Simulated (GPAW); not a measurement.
# B2W: what the settings do to the optical spectrum, part 2 of 2

How far do the settings move the optical read-outs of B2W?

GPAW 26.7.0; DFT, PBE, plane-wave PAW (GPAW data sets), scalar-relativistic, RPA, optical limit.

So far. Step 2 (Ground state): There are states at the Fermi level within the smearing, so the occupations stay smeared and the carriers get a Drude term.

## Step 6: One more variant

In this try the input is made faulty on purpose, to show what that does.

File df.py:

```python
from gpaw.response.df import DielectricFunction

df = DielectricFunction('full.gpw', frequencies={'type': 'nonlinear', 'domega0': 0.03, 'omega2': 8},
                        ecut=50,
                        eta=0.05,
                        nbands=11,
                        rate=0.05,
                        txt='df.txt')
for direction in ['x']:
    df.get_dielectric_function(xc='RPA', direction=direction, filename=f'df_{direction}.csv')
```

The run is started by

```
$ OMP_NUM_THREADS=1 python df.py
```

Numbers of over 12 decimals in the logs are rounded to 6 here.

Log:

```text
Using integrator: PointIntegrator
NonLinearFrequencyDescriptor(from 0.000 to 79.533 eV, 519 points)
Nonperiodic BCs:  [False False False]
Using integrator: PointIntegrator
NonLinearFrequencyDescriptor(from 0.000 to 79.533 eV, 519 points)
Nonperiodic BCs:  [False False False]
Using integrator: PointIntegrator

Calculating chi0 body with:
    Ground state adapter containing:
    Number of spins: 1
    Number of kpoints: 5832
    Number of irreducible kpoints: 370
    Number of completely occupied states: 9
    Number of partially occupied states: 13

    Linear response parametrization:
    q_c: [0.0, 0.0, 0.0]
    Number of frequency points: 519
    Planewave cutoff: 50.0
    Number of bands: 11
    Number of planewaves: 21
    Broadening (eta): 0.05

Integrating chi0 body.

Symmetries of q_c:
    Direct symmetries (Uq -> q): 24
    Indirect symmetries (TUq -> q): 0
In total 24 allowed symmetries.

370 groups of equivalent kpoints. 93.655693% reduction.

Integral kind: spectral function

Calculating chi0 optical extensions with:
    Ground state adapter containing:
    Number of spins: 1
    Number of kpoints: 5832
    Number of irreducible kpoints: 370
    Number of completely occupied states: 9
    Number of partially occupied states: 13

    Linear response parametrization:
    Number of frequency points: 519
    Planewave cutoff: 50.0
    Number of bands: 11
    Number of planewaves: 21
    Broadening (eta): 0.05
Integrating chi0 head and wings.

Symmetries of q_c:
    Direct symmetries (Uq -> q): 24
    Indirect symmetries (TUq -> q): 0
In total 24 allowed symmetries.

370 groups of equivalent kpoints. 93.655693% reduction.

Integral kind: spectral function wings

Calculating drude chi0 with:
    Number of frequency points:519
    Plasma frequency decay rate: 0.05 eV

    Ground state adapter containing:
    Number of spins: 1
    Number of kpoints: 5832
    Number of irreducible kpoints: 370
    Number of completely occupied states: 9
    Number of partially occupied states: 13

Symmetries of q_c:
    Direct symmetries (Uq -> q): 24
    Indirect symmetries (TUq -> q): 0
In total 24 allowed symmetries.

370 groups of equivalent kpoints. 93.655693% reduction.

Integral kind: intraband
Plasma frequency:
[[ 7.74-0.j  0.  -0.j  0.  +0.j]
 [ 0.  -0.j  7.74-0.j  0.  +0.j]
 [ 0.  +0.j  0.  +0.j 10.12+0.j]]
```

It took 8.4 s on 1 thread of Intel Xeon Platinum 8488C (Sapphire Rapids), shared host; peak memory 0.25 GiB.

The run finished. A setting was moved off its sound value on purpose, so it serves as a test and not as the result.

The fault put into the input: too few bands in the response.

The cure is to go back to the base run's input.

The Im ε has structure finer than the step of the table below, so its rows give means over 1 eV, whole bins alone (the curve runs from 0.305 to 24.8 eV). Peaks (eV: height): sound run 0.7: 125; this run 0.7: 105.

The runs together. Table of Im ε by photon energy; means over each step:

```
photon energy (eV)  sound run  this run
                 1       65.1      48.9
                 2       25.2      14.6
                 3       10.8      1.83
                 4       4.88     0.849
                 5       3.30      1.25
                 6       5.34      3.34
                 7       8.76      5.06
                 8       9.74      3.32
                 9       10.3      1.65
                10       8.47     0.824
                11       7.35     0.189
                12       5.25     0.134
                13       3.85    0.0806
                14       2.82     0.101
                15       2.17    0.0884
                16       1.81    0.0234
                17       1.29   0.00650
                18      0.940   0.00423
                19      0.841   0.00341
                20      0.798   0.00284
                21      0.638   0.00241
                22      0.482   0.00207
                23      0.443   0.00181
                24      0.414   0.00159
```

## Step 7: ALDA kernel

The adiabatic LDA kernel adds short-range exchange and correlation to the response; in crystals it binds no excitons.

This step: DFT, PBE, plane-wave PAW (GPAW data sets), scalar-relativistic, linear-response TDDFT with the ALDA kernel, optical limit (GPAW 26.7.0).

File df.py:

```python
from gpaw.response.df import DielectricFunction

df = DielectricFunction('full.gpw', frequencies={'type': 'nonlinear', 'domega0': 0.03, 'omega2': 8},
                        ecut=50,
                        eta=0.05,
                        nbands=25,
                        rate=0.05,
                        txt='df.txt')
for direction in ['x']:
    df.get_dielectric_function(xc='ALDA', direction=direction, filename=f'df_{direction}.csv')
```

The run is started by

```
$ OMP_NUM_THREADS=1 python df.py
```

Log:

```text
Using integrator: PointIntegrator
NonLinearFrequencyDescriptor(from 0.000 to 106.549 eV, 546 points)
Nonperiodic BCs:  [False False False]
Using integrator: PointIntegrator
NonLinearFrequencyDescriptor(from 0.000 to 106.549 eV, 546 points)
Nonperiodic BCs:  [False False False]
Using integrator: PointIntegrator

Calculating chi0 body with:
    Ground state adapter containing:
    Number of spins: 1
    Number of kpoints: 5832
    Number of irreducible kpoints: 370
    Number of completely occupied states: 9
    Number of partially occupied states: 13

[...]
Integral kind: spectral function wings

Calculating drude chi0 with:
    Number of frequency points:546
    Plasma frequency decay rate: 0.05 eV

    Ground state adapter containing:
    Number of spins: 1
    Number of kpoints: 5832
    Number of irreducible kpoints: 370
    Number of completely occupied states: 9
    Number of partially occupied states: 13

Symmetries of q_c:
    Direct symmetries (Uq -> q): 24
    Indirect symmetries (TUq -> q): 0
In total 24 allowed symmetries.

370 groups of equivalent kpoints. 93.655693% reduction.

Integral kind: intraband
Plasma frequency:
[[ 7.74-0.j  0.  -0.j  0.  +0.j]
 [ 0.  -0.j  7.74-0.j  0.  +0.j]
 [ 0.  +0.j  0.  +0.j 10.12+0.j]]
```

It took 14 s on 1 thread; peak memory 0.41 GiB.

The Im ε has structure finer than the step of the table below, so its rows give means over 0.5 eV, whole bins alone (the curve runs from 0.305 to 24.8 eV). Peaks (eV: height): base run 0.75: 125; ALDA kernel 0.75: 125.

The runs together. Im ε against photon energy; means over each step:

```
photon energy (eV)  base run  ALDA kernel
               1.0      55.5         55.5
               1.5      35.1         35.1
               2.0      24.7         24.7
               2.5      16.5         16.5
               3.0      9.76         9.79
               3.5      8.86         8.86
               4.0      4.36         4.36
               4.5      3.63         3.63
               5.0      3.10         3.10
               5.5      3.21         3.21
               6.0      5.00         5.00
               6.5      7.65         7.65
               7.0      8.96         8.96
               7.5      10.1         10.1
               8.0      10.0         10.0
               8.5      9.00         9.00
               9.0      11.0         11.0
               9.5      9.01         9.02
              10.0      8.48         8.49
              10.5      8.66         8.66
              11.0      7.03         7.04
              11.5      6.57         6.58
              12.0      5.11         5.11
              12.5      4.47         4.47
              13.0      3.81         3.82
              13.5      3.17         3.18
              14.0      2.87         2.88
              14.5      2.51         2.52
              15.0      2.02         2.04
              15.5      2.14         2.15
              16.0      1.84         1.85
              16.5      1.44         1.44
              17.0      1.29         1.29
              17.5      1.14         1.14
              18.0     0.877        0.877
              18.5      1.00         1.00
              19.0     0.748        0.746
              19.5     0.831        0.828
              20.0     0.776        0.774
              20.5     0.739        0.736
              21.0     0.625        0.622
              21.5     0.562        0.560
              22.0     0.496        0.496
              22.5     0.400        0.401
              23.0     0.454        0.459
              23.5     0.450        0.456
              24.0     0.421        0.427
              24.5     0.381        0.386
```

## Step 8: What came out

The carriers' damping of 0.05 eV is typed, not computed; it shapes the response at the lowest energies. Spin-orbit coupling is left out although heavy atoms are present. The curves end at 25 eV, about where the summed bands run out. In this version of GPAW the matrix elements of the optical limit are incomplete, which can lower ε − 1 by up to a tenth where first-row anions or d states rule, and shift it by more in d metals. GPAW's carrier term has the form −ωp²/(ω + i·rate)², which damps like twice the rate and fails at low energy, so the curves leave the lowest energies out. In the base run the sum runs over mesh points 0.13 Å⁻¹ apart with no interpolation, so peaks are partly noise of the mesh, and the Drude plasma energy, a sum over the Fermi surface, isn't converged.

[Machine, clock and banner lines and Python warnings are left out of the logs.]

[Logs are printed without paths, hosts, clocks, repeated set-up lines and the standing remarks that a program may print on its own settings, such as how far it seeks lower states.]

[Hosts, paths, dates, database ids (printed as entryN), source tags and the programs' standing remarks are cut or masked in the printed files.]
